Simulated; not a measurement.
**Deformation potentials of B2O3 (P3_121) by GW**

Wanted: gap changes of B2O3 (P3_121) under several strains (per length; ions relaxed at each).

Program: an electronic-structure code. Level of theory: a semilocal functional, HSE06 and G0W0, plane waves, PAW. Results are calculated unless marked as measured.

## 1. Set-up

It takes space group P3_121 (No. 152, trigonal). The conventional cell has a = 4.336 Å, b = 4.336 Å, c = 8.340 Å, α = 90.00°, β = 90.00°, γ = 120.00°. Nearest to B lie 3 O at 1.36 to 1.38 Å. Nearest to O lie 2 B at 1.37 to 1.38 Å. Nearest to O lie 2 B at 1.36 Å. Farther neighbours and most contacts between anions are not listed.

The start is a cell from the Crystallography Open Database.

## 2. Unstrained: relaxing the ions

A relaxation at this level of theory: leftover forces would pass straight into the levels.

This step: DFT, LDA, plane waves, PAW; PAW set soft_1.

File input.yaml:

```yaml
crystal:
  lattice:
    - [4.3358, 0.0, 0.0]
    - [-2.1679, 3.7549129457, 0.0]
    - [0.0, 0.0, 8.3397]
  atoms:
    - { symbol: B, position: [0.3954, 0.2299, 0.2244] }
    - { symbol: B, position: [0.7701, 0.1655, 0.5577333333] }
    - { symbol: B, position: [0.8345, 0.6046, 0.8910666667] }
    - { symbol: B, position: [0.2299, 0.3954, 0.7756] }
    - { symbol: B, position: [0.1655, 0.7701, 0.4422666667] }
    - { symbol: B, position: [0.6046, 0.8345, 0.1089333333] }
    - { symbol: O, position: [0.6009, 0.1477, 0.1282] }
    - { symbol: O, position: [0.8523, 0.4532, 0.4615333333] }
    - { symbol: O, position: [0.5468, 0.3991, 0.7948666667] }
    - { symbol: O, position: [0.1477, 0.6009, 0.8718] }
    - { symbol: O, position: [0.4532, 0.8523, 0.5384666667] }
    - { symbol: O, position: [0.3991, 0.5468, 0.2051333333] }
    - { symbol: O, position: [0.1607, 0.0, 0.3333333333] }
    - { symbol: O, position: [0.0, 0.1607, 0.6666666667] }
    - { symbol: O, position: [0.8393, 0.8393, 0.0] }
kpoints:
  mp_grid: { grid: [6, 6, 4] }
hamiltonian:
  xc: lda
  pseudopotentials: { kind: paw, paw: { folder: soft_1 }, xc_functional: pbe }
scf:
  occupations: { method: fermi_dirac, width: 0.02 }
relax:
  f_tol: 0.01
```

The run is started by

```sh
$ dft run input.yaml --threads 2 --pin off --max-ram 92160MiB --backend cuda --events-out ev --progress --plain --runs-dir out --devices 1 --max-vram 13GiB
```

Numbers of over 12 decimals in the logs are rounded to 6 here.

Log:

```text
GPUs: using 1 of 1 available (devices: 1).
Engine: dft, x86_64-unknown-linux-gnu
Pseudopotentials: kind: paw
Pseudopotential: B, paw, valence charge 3, recommended cutoff 420 eV (normal), soft_1/B.paw
Pseudopotential: O, paw, valence charge 6, recommended cutoff 420 eV (normal), soft_1/O.paw
Functional definition: SPW92
  exchange = slater_x
  correlation = pw_c
device memory: the entry about to start is reckoned to put 2.2 GiB on a device that reports 61.5 GiB free (of which the cap on the GPU budget leaves the run 13.0 GiB)
GPU FFT provider: cuFFT
GPU libraries: cuBLAS 13.8.2, cuFFT 12.4.0, cuSOLVER 12.3.4
Crystal: 15 atoms, lattice volume = 135.775 Å³
Basis set: ecut = 420 eV, 2685 PW (Γ)
Bands: 51, of which v1, the nominal top of the filled ones, is band 36 counted from 1 (35 counted from 0)
Symmetry: 6 space group operations
Space group: P3121 (ITA 152), of the structure as read, at distance tolerance 5.1e-5 Å
k-points: 24 of 144 (time reversal used)
Non-local potential: B, projectors of the file, l = 0: 2, l = 1: 2, l = 2: 1
Non-local potential: O, projectors of the file, l = 0: 2, l = 1: 2, l = 2: 1
PAW form: soft (Blöchl's): semilocal exchange-correlation on the pseudo side does not see the compensation charge
PAW frozen core: B, regenerated for the run's functional, and the local potential with it (the file was generated under x = pbe(κ = 0.804, μ = 0.219515), c = pbe(β = 0.066725))
PAW frozen core: O, regenerated for the run's functional, and the local potential with it (the file was generated under x = pbe(κ = 0.804, μ = 0.219515), c = pbe(β = 0.066725))
PAW one-centre angular grid: B, 110 points (default); XC on 64 Gauss nodes
PAW one-centre angular grid: O, 110 points (default); XC on 64 Gauss nodes
Initial density: superposition of atomic densities (chi_scale 0.1, normalization cell, long waves kept (reshape's long-wave potential 0.01 eV rms))
Initial wavefunctions: pseudopotential atomic-orbital guess
GPU buffer pool allocated for 54000 grid points (all kernels)
GPU transforms: local potential and band sums: pruned to the plane-wave sphere, on 30×30×60
Functional: x = slater, c = lda
SCF iter   1: F=—  HF=-5915.664857 eV  |F-HF|=—  |Δ(HF+E_count)|=         —  Δρ=1.29e-1  dr2=1.81e1  ethr=3.10e-3  ⟨swp⟩=7.1  Hψ=5436  notcnv=0  defer=53
preconditioner: auto → Resta (q_TF=auto, 2.455 Å⁻¹)  ε∞=3.1  [insulator: Δε(μ)=7.498 eV  Ē_g=18.829 eV  σ=0.020 eV  W_gap=1.00  n_scr=36 (ndim 8)  ℏωp=27.0 eV  f_vac=0.000  D(μ)=0.00/eV (n_scr^D=0)  ε∞_Penn≈3.1]
SCF iter   2: F=—  HF=-5910.566732 eV  |F-HF|=—  |Δ(HF+E_count)|=    5.10e0  Δρ=4.81e-2  dr2=1.80e0  ethr=3.10e-3  ⟨swp⟩=3.0  Hψ=2687  notcnv=0  defer=144
[...]
relax step   2: F+E_penalty+E_count = -5909.91329616 eV  Δ(F+E_penalty+E_count) = -1.252e-2 eV  max|allowed force component| = 1.186e-1 eV/Å  Δτ_max = 0.0167 Å  (5 SCF iters, dr2 threshold 7.04e-6 eV, accepted)
[...]
relax step   5: F+E_penalty+E_count = -5909.91767807 eV  Δ(F+E_penalty+E_count) = -1.004e-4 eV  max|allowed force component| = 5.805e-3 eV/Å  Δτ_max = 0.0017 Å  (4 SCF iters, accepted)
SCF converged after 4 iterations
Free energy (F): -5909.917678 eV
Harris-Foulkes:  -5909.917678 eV  (|F-HF|=1.22e-8)
Internal energy: -5909.917678 eV  (E = F + TS)
E sigma→0 (E₀):  -5909.917678 eV
Fermi energy:    5.531697 eV
--- Per-component energies (eV) ---
  E_band       = -336.312055
  E_kinetic    = 1819.363065
  E_local      = -4054.874269  (includes V_loc(G=0)·N_el)
  E_nonlocal   = 549.021630
  E_hartree    = 1408.248051
  E_xc         = -819.992448
  E_vxc        = -1033.484816  (∫ρ·V_xc dr)
  E_paw        = -1810.650642  (= ΣΔE_a)
  E_vpaw       = -432.839604  (= ΣTr[D̂ρ^β])
  E_aug_tail   = 0.007446  (compensation charges beyond the density's cutoff)
  E_ewald      = -3002.187810
  E_core_change = 1.147299  (= ΣΔE_core)
  E_smearing   = -0.000000  (= −TS)
  E_closure    = -0.000000  (closes the sum)
  Σ components = -5909.917678   (vs F -5909.917678, Δ=0.00e0)
--- Forces (eV/Å), atoms counted from 1 ---
  atom   1  B     -0.00248094    -0.00035403     0.00095208
  atom   2  B      0.00154707    -0.00197154     0.00095208
  atom   3  B      0.00093387     0.00232557     0.00095208
  atom   4  B      0.00093387    -0.00232557    -0.00095208
  atom   5  B     -0.00248094     0.00035403    -0.00095208
  atom   6  B      0.00154707     0.00197154    -0.00095208
  atom   7  O     -0.00048068    -0.00038547    -0.00043616
  atom   8  O      0.00057417    -0.00022355    -0.00043616
[...]
atom  12  O      0.00057417     0.00022355     0.00043616
  atom  13  O      0.00580471     0.00000000     0.00000000
  atom  14  O     -0.00290235     0.00502702     0.00000000
  atom  15  O     -0.00290235    -0.00502702    -0.00000000
  max |Σ_I F_I| component: 3.01e-17 eV/Å
--- Relaxed structure (5 steps of the walk, 5 accepted, 0 SCFs on fresh bases) ---
  F+E_penalty+E_count = -5909.91767807 eV   max|allowed force component| = 5.805e-3 eV/Å
  atoms:
    - { symbol: B, position: [0.398613, 0.232125, 0.225131] }
    - { symbol: B, position: [0.767875, 0.166489, 0.558464] }
    - { symbol: B, position: [0.833511, 0.601387, 0.891798] }
    - { symbol: B, position: [0.232125, 0.398613, 0.774869] }
    - { symbol: B, position: [0.166489, 0.767875, 0.441536] }
    - { symbol: B, position: [0.601387, 0.833511, 0.108202] }
    - { symbol: O, position: [0.595777, 0.144853, 0.126880] }
    - { symbol: O, position: [0.855147, 0.450924, 0.460214] }
    - { symbol: O, position: [0.549076, 0.404223, 0.793547] }
    - { symbol: O, position: [0.144853, 0.595777, 0.873120] }
    - { symbol: O, position: [0.450924, 0.855147, 0.539786] }
    - { symbol: O, position: [0.404223, 0.549076, 0.206453] }
    - { symbol: O, position: [0.161301, 0, 0.333333] }
    - { symbol: O, position: [-1.3877787807814457e-17, 0.161301, 0.666667] }
    - { symbol: O, position: [0.838699, 0.838699, 0] }
```

Wall time 14 s (1 × NVIDIA H100 80GB HBM3 (shared by 6 runs) with 2 threads of AMD EPYC 7R13 (Zen 3), shared host); peak memory 0.94 GiB.

The steps of the relaxation:

| step | energy less that of the first step (eV) | largest force component (eV/Å) |
| --- | --- | --- |
| 1 | 0.0000 | 0.3356 |
| 2 | -0.0125 | 0.1186 |
| 3 | -0.0156 | 0.0512 |
| 4 | -0.0168 | 0.0130 |
| 5 | -0.0169 | 0.0058 |

Forces are held to the 6 operations that the run works with; a distortion that breaks them can't arise in this run.

The atoms that moved most (Å):

| atom | dx | dy | dz | length |
| --- | --- | --- | --- | --- |
| O9 | -0.001 | 0.019 | -0.011 | 0.022 |
| O12 | 0.017 | 0.009 | 0.011 | 0.022 |
| O10 | -0.001 | -0.019 | 0.011 | 0.022 |
| O7 | -0.016 | -0.011 | -0.011 | 0.022 |
| O11 | -0.016 | 0.011 | 0.011 | 0.022 |
| O8 | 0.017 | -0.009 | -0.011 | 0.022 |
| B2 | -0.012 | 0.004 | 0.006 | 0.014 |
| B5 | 0.009 | -0.008 | -0.006 | 0.014 |

## 3. Unstrained: LDA

File input.yaml:

```yaml
crystal:
  lattice:
    - [4.3358, 0.0, 0.0]
    - [-2.1679, 3.7549129457, 0.0]
    - [0.0, 0.0, 8.3397]
  atoms:
    - { symbol: B, position: [0.3986134787, 0.2321249354, 0.225131087] }
    - { symbol: B, position: [0.7678750646, 0.1664885432, 0.5584644203] }
    - { symbol: B, position: [0.8335114568, 0.6013865213, 0.8917977537] }
    - { symbol: B, position: [0.2321249354, 0.3986134787, 0.774868913] }
    - { symbol: B, position: [0.1664885432, 0.7678750646, 0.4415355797] }
    - { symbol: B, position: [0.6013865213, 0.8335114568, 0.1082022463] }
    - { symbol: O, position: [0.595777164, 0.1448533967, 0.1268804356] }
    - { symbol: O, position: [0.8551466033, 0.4509237674, 0.460213769] }
    - { symbol: O, position: [0.5490762326, 0.404222836, 0.7935471023] }
    - { symbol: O, position: [0.1448533967, 0.595777164, 0.8731195644] }
    - { symbol: O, position: [0.4509237674, 0.8551466033, 0.539786231] }
    - { symbol: O, position: [0.404222836, 0.5490762326, 0.2064528977] }
    - { symbol: O, position: [0.161301255, 0.0, 0.3333333333] }
    - { symbol: O, position: [0.0, 0.161301255, 0.6666666667] }
    - { symbol: O, position: [0.838698745, 0.838698745, 0.0] }
kpoints:
  mp_grid: { grid: [6, 6, 4] }
  band_path:
    path:
      - [0.0, 0.0, 0.0]
      - [0.5, 0.0, 0.0]
      - [0.33333333, 0.33333333, 0.0]
      - [0.0, 0.0, 0.5]
      - [0.5, 0.0, 0.5]
      - [0.33333333, 0.33333333, 0.5]
      - [0.233333331, 0.233333331, 0.5]
      - [0.0, 0.0, 0.45]
    npoints: 1
hamiltonian:
  xc: lda
  pseudopotentials: { kind: paw, paw: { folder: soft_1 }, xc_functional: pbe }
scf:
  occupations: { method: fermi_dirac, width: 0.02 }
  n_extra_bands: 9
output:
  eigenvalues: true
  forces: true
  stress: true
  write_density: true
  write_potential: true
  elf: true
  volumetric_format: npy
```

Log:

```text
[...]
GPUs: using 1 of 1 available (devices: 1).
[...]
GPU FFT provider: cuFFT
GPU libraries: cuBLAS 13.8.2, cuFFT 12.4.0, cuSOLVER 12.3.4
Crystal: 15 atoms, lattice volume = 135.775 Å³
Basis set: ecut = 420 eV, 2685 PW (Γ)
Bands: 45, of which v1, the nominal top of the filled ones, is band 36 counted from 1 (35 counted from 0)
Symmetry: 6 space group operations
[...]
k-points: 24 of 144 (time reversal used)
[...]
GPU buffer pool allocated for 54000 grid points (all kernels)
[...]
SCF iter   1: F=—  HF=-5915.745267 eV  |F-HF|=—  |Δ(HF+E_count)|=         —  Δρ=1.30e-1  dr2=1.82e1  ethr=3.10e-3  ⟨swp⟩=9.0  Hψ=5282  notcnv=0
[...]
SCF iter   9: F=-5909.917678 eV  HF=-5909.917678 eV  |F-HF|=2.78e-9  |Δ(HF+E_count)|=   4.40e-8  Δρ=2.59e-6  dr2=6.48e-9  ethr=1.39e-10  ⟨swp⟩=18.8  Hψ=8679  notcnv=0
SCF 1 converged in 9 iterations: F = -5909.917678 eV  dr2 = 6.48e-9
[...]
NSCF: frozen V_eff on 8 k-points
SCF converged after 9 iterations
Free energy (F): -5909.917678 eV
[...]
Internal energy: -5909.917678 eV  (E = F + TS)
E sigma→0 (E₀):  -5909.917678 eV
Fermi energy:    5.531720 eV
[...]
--- Forces (eV/Å), atoms counted from 1 ---
  atom   1  B     -0.00250272    -0.00038314     0.00099934
  atom   2  B      0.00158317    -0.00197585     0.00099934
  atom   3  B      0.00091955     0.00235899     0.00099934
  atom   4  B      0.00091955    -0.00235899    -0.00099934
  atom   5  B     -0.00250272     0.00038314    -0.00099934
  atom   6  B      0.00158317     0.00197585    -0.00099934
  atom   7  O     -0.00045543    -0.00036163    -0.00049144
  atom   8  O      0.00054089    -0.00021360    -0.00049144
[...]
atom  12  O      0.00054089     0.00021360     0.00049144
  atom  13  O      0.00585779     0.00000000     0.00000000
  atom  14  O     -0.00292889     0.00507299     0.00000000
  atom  15  O     -0.00292889    -0.00507299    -0.00000000
  max |Σ_I F_I| component: 6.85e-17 eV/Å
--- Stress (GPa, compression-positive) ---
       -2.547652       0.000000       0.000000
        0.000000      -2.547652       0.000000
        0.000000       0.000000      -2.250789
  P = ⅓ Tr σ = -2.4487 GPa (-24.487 kbar)
--- Band table (eV; the first three rows and the last of 24) ---
  k-point 0: bands = [... 32 lower, 1.8638, 1.8638, 2.0326, 2.0383, 8.7935, 8.9768, 8.9768, 9.7039, ... 5 higher]
  k-point 1: bands = [... 32 lower, 1.7407, 1.9745, 2.0454, 2.0473, 8.7210, 8.7373, 9.2898, 9.9624, ... 5 higher]
  k-point 2: bands = [... 32 lower, 1.8165, 1.8165, 2.1083, 2.1083, 8.6578, 8.6578, 9.4342, 10.6454, ... 5 higher]
  k-point 23: bands = [... 32 lower, 1.9553, 2.0371, 2.2858, 2.2858, 9.4019, 10.3301, 10.3301, 11.5098, ... 5 higher]
```

Wall time 11 s (1 × NVIDIA H100 80GB HBM3 (shared by 6 runs) with 2 threads); peak memory 0.92 GiB.

This step gave:

```
pressure             : -2.449 GPa
gap                  : 6.294 eV
valence top at       : k = (0.233, 0.233, 0.500)
conduction bottom at : k = (0.000, 0.000, 0.450)
least direct gap     : 6.544 eV
```

The gap is indirect, with the least direct gap 0.25 eV higher.

## 4. Unstrained: G0W0

Now the one-shot GW correction: screening in the RPA, then the self-energy of the levels asked for. This step takes PAW set soft_1 files.

This step: G0W0 on LDA, plane waves, PAW; PAW set soft_1.

input.yaml, the sections that differ from step 3:

```yaml
kpoints:
  mp_grid: { grid: [6, 6, 2] }
scf:
  occupations: { method: fixed }
gw:
  n_empty_bands: 510
  ecut_chi: 140
  qp_bands: [v4, c4]
  qp_kpoints: band_edges
  screening: { model: contour_deformation }
# crystal, hamiltonian: as in step 3
# output: removed
```

Log:

```text
GPUs: using 1 of 1 available (devices: 1).
[...]
GPU FFT provider: cuFFT
GPU libraries: cuBLAS 13.8.2, cuFFT 12.4.0, cuSOLVER 12.3.4
Crystal: 15 atoms, lattice volume = 135.775 Å³
Basis set: ecut = 420 eV, 2685 PW (Γ)
Bands: 51, of which v1, the nominal top of the filled ones, is band 36 counted from 1 (35 counted from 0)
Symmetry: 6 space group operations
[...]
k-points: 14 of 72 (time reversal used)
[...]
GPU buffer pool allocated for 54000 grid points (all kernels)
[...]
SCF iter   1: F=—  HF=-5915.743255 eV  |F-HF|=—  |Δ(HF+E_count)|=         —  Δρ=1.30e-1  dr2=1.82e1  ethr=3.10e-3  ⟨swp⟩=4.9  Hψ=2494  notcnv=0  defer=177
[...]
SCF iter   9: F=-5909.917965 eV  HF=-5909.917965 eV  |F-HF|=1.40e-10  |Δ(HF+E_count)|=   3.99e-8  Δρ=1.20e-6  dr2=1.60e-9  ethr=1.39e-10  ⟨swp⟩=14.6  Hψ=3556  notcnv=0
SCF 1 converged in 9 iterations: F = -5909.917965 eV  dr2 = 1.60e-9
[...]
G₀W₀ screening: q 1/14
[... further progress lines ...]
SCF converged after 9 iterations
Free energy (F): -5909.917965 eV
[...]
Internal energy: -5909.917965 eV  (E = F + TS)
E sigma→0 (E₀):  -5909.917965 eV
Fermi energy:    2.353529 eV
[...]
--- Band table (eV; the first three rows and the last of 14) ---
  k-point 0: bands = [... 32 lower, 1.8638, 1.8638, 2.0326, 2.0383, 8.7936, 8.9768, 8.9768, 9.7039, ... 11 higher]
  k-point 1: bands = [... 32 lower, 1.8165, 1.8165, 2.1083, 2.1083, 8.6578, 8.6578, 9.4342, 10.6454, ... 11 higher]
  k-point 2: bands = [... 32 lower, 1.7796, 1.8577, 2.1022, 2.1284, 8.8757, 9.1816, 9.3217, 10.1754, ... 11 higher]
  k-point 13: bands = [... 32 lower, 1.9553, 2.0371, 2.2858, 2.2858, 9.4019, 10.3301, 10.3301, 11.5098, ... 11 higher]
--- G₀W₀: contour deformation, 5 samples at zero and on the imaginary axis and 2 off it, 72 q-points, 510 empty bands' worth ---
  eigenvalues of the whole cell's RPA ε∞ on this k-mesh (on a slab, of 1 + 4πα/V) = 2.7700, 2.8187, 2.8187; static W/v taken at q = 0 is 0.357672
  bands read: the sum over 546 bands ends inside a degenerate multiplet in 1 slot, whose members it reads at an even weight; the widest, k=13: bands 546 to 547 (counted from 1) at 1/2 each
  gw.qp_kpoints: band_edges: 14 of 14 stored k-points solved, in 1 pass; an edge of the gap read off the rows below is read off those points alone
    ik  band        ε_KS         Σx   Σc(E_QP)       V_xc       Z   E_QP_lin       E_QP  E_QP is
     0    33      1.8638   -26.8430     4.5300   -20.8625  0.7912     0.3915     0.4134  root
     0    34      1.8638   -26.8430     4.5300   -20.8625  0.7912     0.3915     0.4134  root
     0    35      2.0326   -25.9166     4.1147   -20.5043  0.7908     0.7181     0.7350  root
     0    36      2.0383   -26.4837     4.3734   -20.7578  0.7896     0.6662     0.6859  root
     0    37      8.7936    -8.7331    -4.2014   -14.6487  0.8301    10.5295    10.5078  root
     0    38      8.9768    -7.5595    -4.4353   -13.7142  0.8333    10.7187    10.6962  root
     0    39      8.9768    -7.5595    -4.4353   -13.7142  0.8333    10.7187    10.6962  root
     0    40      9.7039    -7.6389    -3.9621   -12.9101  0.8528    11.0238    11.0130  root
[...]
13    37      9.4019    -7.8054    -4.4752   -14.0408  0.8296    11.1870    11.1620  root
    13    38     10.3301    -8.1444    -4.7822   -14.8036  0.8202    12.2403    12.2071  root
    13    39     10.3301    -8.1444    -4.7822   -14.8036  0.8202    12.2403    12.2071  root
    13    40     11.5098    -9.0128    -4.8264   -15.7828  0.8118    13.4947    13.4534  root
```

Elapsed: 52 s, on 1 × NVIDIA H100 80GB HBM3 (shared by 6 runs) with 2 threads; peak memory 2.1 GiB.

This step gave:

| Item | Value |
| --- | --- |
| bands summed | 546 |
| RPA ε∞ on this mesh (eigenvalues) | 2.770, 2.819, 2.819 |
| plane waves in the screening matrix | 503 |
| q-points in the mesh | 72 |
| G0W0 gap on the mesh | 9.345 eV |
| k of the valence top | 0.1667, 0.3333, -0.5 |
| k of the conduction bottom | 0, 0, -0.5 |
| starting gap on the mesh | 6.304 eV |
| Z at the valence top | 0.7913 |
| Z at the conduction bottom | 0.8341 |
| least direct G0W0 gap on the computed points | 9.635 eV |

The gap on the mesh goes from 6.30 eV to 9.34 eV, a correction of +3.04 eV. Between the two edge states, bare exchange in place of the xc potential would open the gap by 11.79 eV, and correlation takes back 8.75 eV.

(Part 1 of 5 ends here.)

[Paths, hosts, dates, memory and timing lines, banners, echoed tables and standing remarks are left out of the program output.]

[Logs are printed without paths, hosts, clocks, repeated set-up lines and the standing remarks that a program may print on its own settings, such as how far it seeks lower states.]

[Runs of the session that timed out or met a known fault of the program may be left out.]

[Cells called generated may have been cut or substituted from an entry of the Crystallography Open Database or the Materials Project.]

[Hosts, paths, dates, database ids (printed as entryN), source tags and the programs' standing remarks are cut or masked in the printed files.]
